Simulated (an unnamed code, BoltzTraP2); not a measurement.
# Strain and the band edges of MgO2

What does a small strain do to the gap and valleys of MgO2? The cell was relaxed beforehand at this level; its volume lies 3.6 % under that of the starting entry.

Calculated with the unnamed code; DFT PBEsol, scalar-relativistic, plane waves, PAW.

## 1. Set-up

It takes space group R-3m (No. 166, trigonal). Conventional cell: a = 3.168 Å, b = 3.168 Å, c = 10.372 Å, α = 90.00°, β = 90.00°, γ = 120.00°. Nearest to Mg lie 6 O at 2.08 Å. O has 1 O at 1.47 Å and 3 Mg at 2.08 Å nearest. Farther neighbours and most contacts between anions are not listed.

## 2. Tight relaxation

The runs that follow take small differences, which need a base closer to rest than an ordinary relaxation gives.

input.yaml

```yaml
crystal:
  lattice:
    - [1.5838234684, 0.9144209058, 3.4573706119]
    - [-1.5838234684, 0.9144209058, 3.4573706119]
    - [0.0, -1.8288418116, 3.4573706119]
  atoms:
    - { symbol: Mg, position: [1.0, 0.0, 0.0] }
    - { symbol: O, position: [0.4291433724, 0.4291433724, 0.4291433724] }
    - { symbol: O, position: [0.5708566276, 0.5708566276, 0.5708566276] }
kpoints:
  mp_grid: { grid: [12, 12, 12] }
hamiltonian:
  xc: pbesol
scf:
  occupations: { method: fixed }
output:
  forces: true
  stress: true
  eigenvalues: true
relax:
  adjacent_minimum: "off"
  f_tol: 0.001
  max_steps: 60
  cell: { stress_tol: 0.01 }
```

On the command line:

```bash
> dft run input.yaml --threads 2 --pin off --max-ram 5120MiB --backend cpu --events-out ev --progress --plain --runs-dir out
```

Numbers of over 12 decimals in the logs are rounded to 6 here.

The log of the run:

```text
Engine: dft, aarch64-unknown-linux-gnu
Pseudopotentials: kind: paw
Pseudopotential: Mg, paw, valence charge 10, recommended cutoff 420 eV (normal), Mg.paw
Pseudopotential: O, paw, valence charge 6, recommended cutoff 420 eV (normal), O.paw
Functional definition: PBEsol
  exchange = pbesol_x
  correlation = pbesol_c
Crystal: 3 atoms, lattice volume = 30.043 Å³
[...]
F+E_penalty+E_count = -3033.66035178 eV   max|allowed force component| = 1.372e-4 eV/Å   (the final SCF, on the basis selected at the relaxed cell)
  cell:  # Å, volume = 30.0420 Å³
    - [1.583805, 0.914410, 3.457283]
    - [-1.583805, 0.914410, 3.457283]
    - [0, -1.828820, 3.457283]
  atoms:
    - { symbol: Mg, position: [1.0, 0.0, 5.551115123125783e-17] }
    - { symbol: O, position: [0.429142, 0.429142, 0.429142] }
    - { symbol: O, position: [0.570858, 0.570858, 0.570858] }
[key lines of the parts left out:]
SCF converged after 4 iterations
Free energy (F): -3033.660352 eV
Fermi energy:    6.801113 eV
P = ⅓ Tr σ = -0.0084 GPa (-0.084 kbar)
```

Run time: 8.3 s. Hardware: 2 threads of Arm Neoverse V1, shared host; peak memory 0.36 GiB; 16 s of CPU time.

Little changed from the start: no atom moved by 0.005 Å and no cell edge by 0.1 %.

This step gave:

```yaml
free_energy: -3033.6604 eV
pressure: -0.008359 GPa
energy_per_atom: -1011.2201 eV
volume_per_atom: 10.01 Å³
vbm_k: -0.5, -0.5, -0.5
cbm_k: -0.5, -0.5, -0.5
gap_on_the_ground_state_mesh: 2.477 eV
direct_gap_on_the_ground_state_mesh: 2.477 eV
```

## 3. Effective masses

Central differences along 13 directions give the curvature at each extremum. Two step lengths are used, which the caption names.

input.yaml

```yaml
crystal:
  lattice:
    - [1.5838047804, 0.9144101163, 3.45728309]
    - [-1.5838047804, 0.9144101163, 3.45728309]
    - [0.0, -1.8288202326, 3.45728309]
  atoms:
    - { symbol: Mg, position: [1.0, 0.0, 0.0] }
    - { symbol: O, position: [0.4291422587, 0.4291422587, 0.4291422587] }
    - { symbol: O, position: [0.5708577413, 0.5708577413, 0.5708577413] }
kpoints:
  mp_grid: { grid: [12, 12, 12] }
hamiltonian:
  xc: pbesol
scf:
  occupations: { method: gaussian, width: 0.01 }
  n_extra_bands: 9
output:
  eigenvalues: true
  eigenstates:
    kpoints:
      - [0.499995216, 0.499995216, 0.499995216]
      - [0.502011779, 0.497978653, 0.499995216]
      - [0.501159479, 0.501159479, 0.49766669]
      - [0.504397166, 0.504397166, 0.504397166]
      - [0.5022444, 0.499392549, 0.4983487]
      - [0.500597883, 0.497746033, 0.501641733]
      - [0.50453379, 0.501681939, 0.503107865]
      - [0.498308493, 0.495456643, 0.496882568]
      [... 98 more points cut here ...]
checkpoint:
  read: start.run
  write: ck
  compress: false
  write_wavefunctions: false
  write_every: 100000
```

The log of the run:

```text
Warning: checkpoint.read: basis.xc_grid differs: saved 2, current 1 (points along each axis for each point of the dense box; where the key is left out runs that use forces, runs that use the stress, dielectric runs by a finite field, finite-displacement phonons, runs of phonons.displacement_patterns under a GGA or a meta-GGA, phonons by method: dfpt, dielectric runs by the response, runs on support functions, runs on [...]
[...]
--- Band table (eV; the first three rows and the last of 189) ---
  k-point 0: bands = [... 7 lower, 3.2839, 3.2839, 5.9503, 5.9503, 11.3997, 11.8607, 19.0532, 20.7757, ... 5 higher]
  k-point 1: bands = [... 7 lower, 3.0775, 3.2587, 5.8952, 5.9183, 11.5708, 11.9667, 19.0675, 20.8677, ... 5 higher]
  k-point 2: bands = [... 7 lower, 2.5488, 3.1892, 5.7706, 5.8316, 11.6744, 12.5606, 19.0923, 19.7120, ... 5 higher]
  k-point 188: bands = [... 7 lower, 2.7477, 2.7477, 6.8011, 6.8011, 9.2780, 11.6673, 16.4241, 21.0987, ... 5 higher]
[key lines of the parts left out:]
SCF converged after 2 iterations
Free energy (F): -3033.660369 eV
Fermi energy:    8.039584 eV
```

Run time: 3.5 s. Hardware: 2 threads; peak memory 0.35 GiB.

This step gave:

| Property | Result |
| --- | --- |
| gap | 2.477 eV |
| least direct gap at the extrema | 2.477 eV |

Principal masses from central differences at 0.008 and 0.03 1/Å; none where several bands meet, where no mass tensor could be fitted or where the gap at the point is too small for a parabola. Band extrema:

```
      band           point      k1      k2      k3  valleys in the zone  degeneracy  E - E_VBM (eV)  direct gap there (eV)  m1 (m_e)  m2 (m_e)  m3 (m_e)  DOS mass of one valley (m_e)  conductivity mass (m_e)  non-parabolicity (1/eV)
conduction               T     0.5     0.5     0.5                    1           1           2.477                  2.477     0.738     0.958     0.959                         0.878                    0.872                        -
   valence  (0.49,0.5,0.5)  0.4875  0.4982  0.4982                    6           1        -1.00e-4                   2.48         -         -         -                             -                        -                        -
```

The refined gap is 2.477 eV, within a few meV of the value on the ground-state mesh.

## 4. Strained cell: uniform, +0.5 %

Uniform scaling of the cell gives the volume potentials and the stiffness against it.

The cell differs from the one that the last finished run ended in (a 3.911 → 3.931 Å, b 3.911 → 3.931 Å, c 3.911 → 3.931 Å).

input.yaml

```yaml
crystal:
  lattice:
    - [1.5917238043, 0.9189821669, 3.4745695055]
    - [-1.5917238043, 0.9189821669, 3.4745695055]
    - [0.0, -1.8379643338, 3.4745695055]
  atoms:
    - { symbol: Mg, position: [1.0, 0.0, 0.0] }
    - { symbol: O, position: [0.4291422587, 0.4291422587, 0.4291422587] }
    - { symbol: O, position: [0.5708577413, 0.5708577413, 0.5708577413] }
kpoints:
  mp_grid: { grid: [9, 9, 9] }
hamiltonian:
  xc: pbesol
scf:
  occupations: { method: gaussian, width: 0.01 }
  n_extra_bands: 6
output:
  forces: true
  stress: true
  eigenvalues: true
  eigenstates:
    kpoints:
      - [0.5, 0.5, 0.5]
      - [-0.487487289, -0.498201908, -0.498201908]
      - [-0.498201908, -0.487487289, -0.498201908]
      - [-0.498201908, -0.498201908, -0.487487289]
  write_potential: true
  volumetric_format: npy
relax:
  adjacent_minimum: "off"
  f_tol: 0.002
  max_steps: 30
```

The log of the run:

```text
[...]
k-point 84: bands = [... 7 lower, 2.4030, 2.5794, 6.2776, 6.5620, 9.2600, 11.9556, 16.3082, 19.6527, ... 2 higher]
--- Relaxed structure (4 steps of the walk, 4 accepted, 0 SCFs on fresh bases) ---
  F+E_penalty+E_count = -3033.65746248 eV   max|allowed force component| = 5.173e-4 eV/Å
  atoms:
    - { symbol: Mg, position: [1.0, 5.551115123125783e-17, 0.0] }
    - { symbol: O, position: [0.429287, 0.429287, 0.429287] }
    - { symbol: O, position: [0.570713, 0.570713, 0.570713] }
[key lines of the parts left out:]
SCF converged after 2 iterations
Free energy (F): -3033.657462 eV
Fermi energy:    7.841598 eV
P = ⅓ Tr σ = -1.9611 GPa (-19.611 kbar)
```

The job ended after 5.2 s (2 threads; peak memory 0.32 GiB).

No atom moved by 0.005 Å in the relaxation.

From the run's Fermi level; bands 1 to 11 are filled. Levels at the listed points:

```
     k1       k2       k3  band 9 (eV)  band 10 (eV)  band 11 (eV)  band 12 (eV)  band 13 (eV)  band 14 (eV)
    0.5      0.5      0.5       -5.224        -1.221        -1.221         1.186         3.628          8.25
-0.4875  -0.4982  -0.4982       -5.224        -1.225        -1.221         1.189         3.633         8.252
-0.4982  -0.4875  -0.4982       -5.224        -1.225        -1.221         1.189         3.633         8.252
-0.4982  -0.4982  -0.4875       -5.224        -1.225        -1.221         1.189         3.633         8.252
```

The pressure is -1.96 GPa.

## 5. Strained cell: uniform, -0.5 %

The opposite sign, so that central differences cancel the even orders.

The cell differs from the one that the last finished run ended in (a 3.931 → 3.892 Å, b 3.931 → 3.892 Å, c 3.931 → 3.892 Å).

input.yaml: that of step 4 with these lines changed.

```diff
@@ -2,5 +2,5 @@
   lattice:
-    - [1.5917238043, 0.9189821669, 3.4745695055]
-    - [-1.5917238043, 0.9189821669, 3.4745695055]
-    - [0.0, -1.8379643338, 3.4745695055]
+    - [1.5758857565, 0.9098380657, 3.4399966746]
+    - [-1.5758857565, 0.9098380657, 3.4399966746]
+    - [0.0, -1.8196761315, 3.4399966746]
   atoms:
```

The log of the run:

```text
[...]
Crystal: 3 atoms, lattice volume = 29.594 Å³
Basis set: ecut = 420 eV, 587 PW (Γ), exchange–correlation on 54×54×54 points (8 copies of the dense FFT grid, shifted against one another)
Bands: 17, of which v1, the nominal top of the filled ones, is band 11 counted from 1 (10 counted from 0)
Symmetry: 12 space group operations
[...]
k-point 84: bands = [... 7 lower, 2.6612, 2.8363, 6.6383, 6.9214, 9.7558, 12.3670, 16.9917, 20.2016, ... 2 higher]
--- Relaxed structure (4 steps of the walk, 4 accepted, 0 SCFs on fresh bases) ---
  F+E_penalty+E_count = -3033.65740485 eV   max|allowed force component| = 8.144e-5 eV/Å
  atoms:
    - { symbol: Mg, position: [1.000000, 0.0, -5.551115123125783e-17] }
    - { symbol: O, position: [0.429001, 0.429001, 0.429001] }
    - { symbol: O, position: [0.570999, 0.570999, 0.570999] }
[key lines of the parts left out:]
SCF converged after 2 iterations
Free energy (F): -3033.657405 eV
Fermi energy:    8.272916 eV
P = ⅓ Tr σ = 2.0824 GPa (20.824 kbar)
```

Wall time 5.1 s (2 threads); peak memory 0.32 GiB.

No atom moved by 0.005 Å in the relaxation.

From the run's Fermi level; bands 1 to 11 are filled. Levels at the listed points:

```csv
k1,k2,k3,band 9 (eV),band 10 (eV),band 11 (eV),band 12 (eV),band 13 (eV),band 14 (eV)
0.5,0.5,0.5,-5.396,-1.289,-1.289,1.262,3.596,8.492
-0.4875,-0.4982,-0.4982,-5.396,-1.293,-1.289,1.264,3.601,8.493
-0.4982,-0.4875,-0.4982,-5.396,-1.293,-1.289,1.264,3.601,8.493
-0.4982,-0.4982,-0.4875,-5.396,-1.293,-1.289,1.264,3.601,8.493
```

The pressure is 2.08 GPa.

## 6. Strained cell: along x, +0.5 %

A stretch along x gives the potentials and stresses for that axis.

input.yaml: that of step 5 with these lines changed.

```diff
@@ -2,5 +2,5 @@
   lattice:
-    - [1.5758857565, 0.9098380657, 3.4399966746]
-    - [-1.5758857565, 0.9098380657, 3.4399966746]
-    - [0.0, -1.8196761315, 3.4399966746]
+    - [1.5917238043, 0.9144101163, 3.45728309]
+    - [-1.5917238043, 0.9144101163, 3.45728309]
+    - [0.0, -1.8288202326, 3.45728309]
   atoms:
```

The log of the run:

```text
[...]
Crystal: 3 atoms, lattice volume = 30.192 Å³
Basis set: ecut = 420 eV, 599 PW (Γ), exchange–correlation on 54×54×54 points (8 copies of the dense FFT grid, shifted against one another)
Bands: 17, of which v1, the nominal top of the filled ones, is band 11 counted from 1 (10 counted from 0)
Symmetry: 4 space group operations
[...]
k-point 204: bands = [... 7 lower, 2.4814, 2.6618, 6.3944, 6.6895, 9.4430, 12.0742, 16.5454, 19.8113, ... 2 higher]
--- Relaxed structure (4 steps of the walk, 4 accepted, 0 SCFs on fresh bases) ---
  F+E_penalty+E_count = -3033.65992709 eV   max|allowed force component| = 1.503e-3 eV/Å
  atoms:
    - { symbol: Mg, position: [1.0, -5.551115123125783e-17, 0.0] }
    - { symbol: O, position: [0.429744, 0.429744, 0.427749] }
    - { symbol: O, position: [0.570256, 0.570256, 0.572251] }
[key lines of the parts left out:]
SCF converged after 2 iterations
Free energy (F): -3033.659927 eV
Fermi energy:    8.000191 eV
P = ⅓ Tr σ = -0.5901 GPa (-5.901 kbar)
```

It took 12 s on 2 threads; peak memory 0.37 GiB; 23 s of CPU time.

No atom moved by 0.005 Å in the relaxation.

From the run's Fermi level; bands 1 to 11 are filled. Levels at the listed points:

| k1 | k2 | k3 | band 9 (eV) | band 10 (eV) | band 11 (eV) | band 12 (eV) | band 13 (eV) | band 14 (eV) |
| --- | --- | --- | --- | --- | --- | --- | --- | --- |
| 0.5 | 0.5 | 0.5 | -5.295 | -1.271 | -1.243 | 1.216 | 3.586 | 8.325 |
| -0.4875 | -0.4982 | -0.4982 | -5.296 | -1.275 | -1.244 | 1.219 | 3.591 | 8.327 |
| -0.4982 | -0.4875 | -0.4982 | -5.296 | -1.275 | -1.244 | 1.219 | 3.591 | 8.327 |
| -0.4982 | -0.4982 | -0.4875 | -5.297 | -1.272 | -1.248 | 1.219 | 3.591 | 8.327 |

## 7. Strained cell: along x, -0.5 %

The opposite sign, so that central differences cancel the even orders.

input.yaml: that of step 6 with these lines changed.

```diff
@@ -2,4 +2,4 @@
   lattice:
-    - [1.5917238043, 0.9144101163, 3.45728309]
-    - [-1.5917238043, 0.9144101163, 3.45728309]
+    - [1.5758857565, 0.9144101163, 3.45728309]
+    - [-1.5758857565, 0.9144101163, 3.45728309]
     - [0.0, -1.8288202326, 3.45728309]
```

The log of the run:

```text
[...]
Crystal: 3 atoms, lattice volume = 29.892 Å³
Basis set: ecut = 420 eV, 591 PW (Γ), exchange–correlation on 54×54×54 points (8 copies of the dense FFT grid, shifted against one another)
Bands: 17, of which v1, the nominal top of the filled ones, is band 11 counted from 1 (10 counted from 0)
Symmetry: 4 space group operations
[...]
k-point 204: bands = [... 7 lower, 2.5806, 2.7518, 6.5172, 6.7899, 9.5676, 12.2459, 16.7469, 20.0401, ... 2 higher]
--- Relaxed structure (4 steps of the walk, 4 accepted, 0 SCFs on fresh bases) ---
  F+E_penalty+E_count = -3033.65993469 eV   max|allowed force component| = 1.241e-3 eV/Å
  atoms:
    - { symbol: Mg, position: [1.0, 0.0, -5.551115123125783e-17] }
    - { symbol: O, position: [0.428539, 0.428539, 0.430540] }
    - { symbol: O, position: [0.571461, 0.571461, 0.569460] }
[key lines of the parts left out:]
SCF converged after 2 iterations
Free energy (F): -3033.659935 eV
Fermi energy:    8.121859 eV
P = ⅓ Tr σ = 0.5868 GPa (5.868 kbar)
```

Wall time 12 s (2 threads); peak memory 0.37 GiB.

No atom moved by 0.005 Å in the relaxation.

From the run's Fermi level; bands 1 to 11 are filled. Levels at the listed points:

| k1 | k2 | k3 | band 9 (eV) | band 10 (eV) | band 11 (eV) | band 12 (eV) | band 13 (eV) | band 14 (eV) |
| --- | --- | --- | --- | --- | --- | --- | --- | --- |
| 0.5 | 0.5 | 0.5 | -5.316 | -1.277 | -1.249 | 1.218 | 3.628 | 8.4 |
| -0.4875 | -0.4982 | -0.4982 | -5.318 | -1.278 | -1.252 | 1.221 | 3.633 | 8.402 |
| -0.4982 | -0.4875 | -0.4982 | -5.318 | -1.278 | -1.252 | 1.221 | 3.633 | 8.402 |
| -0.4982 | -0.4982 | -0.4875 | -5.317 | -1.281 | -1.249 | 1.221 | 3.633 | 8.402 |

(Part 1 of 2 ends here.)

[Launcher and loader lines and one remark on files are left out of these logs.]

[Logs are printed without paths, hosts, clocks, repeated set-up lines and the standing remarks that a program may print on its own settings, such as how far it seeks lower states.]

[Hosts, paths, dates, database ids (printed as entryN), source tags and the programs' standing remarks are cut or masked in the printed files.]
